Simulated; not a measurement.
Entries from a set of simulations; values are calculated unless marked as measured.

**Molecular dynamics of glassy 77P2O5-23MgO (mol %) (76 atoms)**

The cell holds 76 atoms: 20 P, 3 Mg and 53 O. Cell: a = 10.092 Å, b = 10.092 Å, c = 10.092 Å, α = 90.0°, β = 90.0°, γ = 90.0°. 76 atoms (20 P, 3 Mg, 53 O) placed at random at 2.41 g/cm^3, melted at 4000 K for 10 ps at fixed volume with the Morse and Coulomb pair potential with partial charges (Pedone, Malavasi, Menziani, Cormack and Segre, J. Phys. Chem. B 110, 11780 (2006)). Quenched from 4000 K to 300 K at 20 K/ps and fixed volume, held 10 ps at zero pressure.

- method: Kohn-Sham DFT, RPBE, PAW (set soft_2), plane waves
- program: unnamed code
- settings of one run: cutoff 420 eV, 1×1×1 k-mesh, fixed occupations, threads 4, repeats 1×1×1
- cost: 3 runs, 45 min in all on 4 threads of Arm Neoverse V1, shared host (the runs of this entry)
- notes: One k-point samples the zone, so gaps and level spacings can miss the band edges. The program’s warnings: xc potential rough in thin density. The run spans 0.48 ps, too short for its means to be equilibrium values. Between filled and empty levels lie 2.01 eV (at Γ alone); a semilocal functional tends to put such gaps too low. In a disordered cell it changes from sample to sample, and tail or defect levels can set it. The pressure of 2.6 GPa is that of one thermal frame at a volume set beforehand, without the kinetic term. Only the Γ point is sampled, in a cell whose shortest periodic width is 10 Å.
- mean temperature, second half: 317.8 K
- temperature swing, second half: 35.34 K
- free energy per atom: -672.9239 eV/atom
- pressure: 2.602 GPa
- r.m.s. force component: 0.9412 eV/Å
- spacing of highest filled and lowest empty level: 2.01 eV
- wall time of the 3 DFT runs: 45 min

Over the second half of 480 fs the temperature averages 318 K, falling from about 359 to 289 K (means over the first and last quarter of that half). The count of bonds goes from 95 in the first frame to 93 in the last, by one set of cutoffs: 2 pairs passed out of them and 0 came within.

[Hosts, paths, dates, database ids (printed as entryN), source tags and the programs' standing remarks are cut or masked in the printed files.]
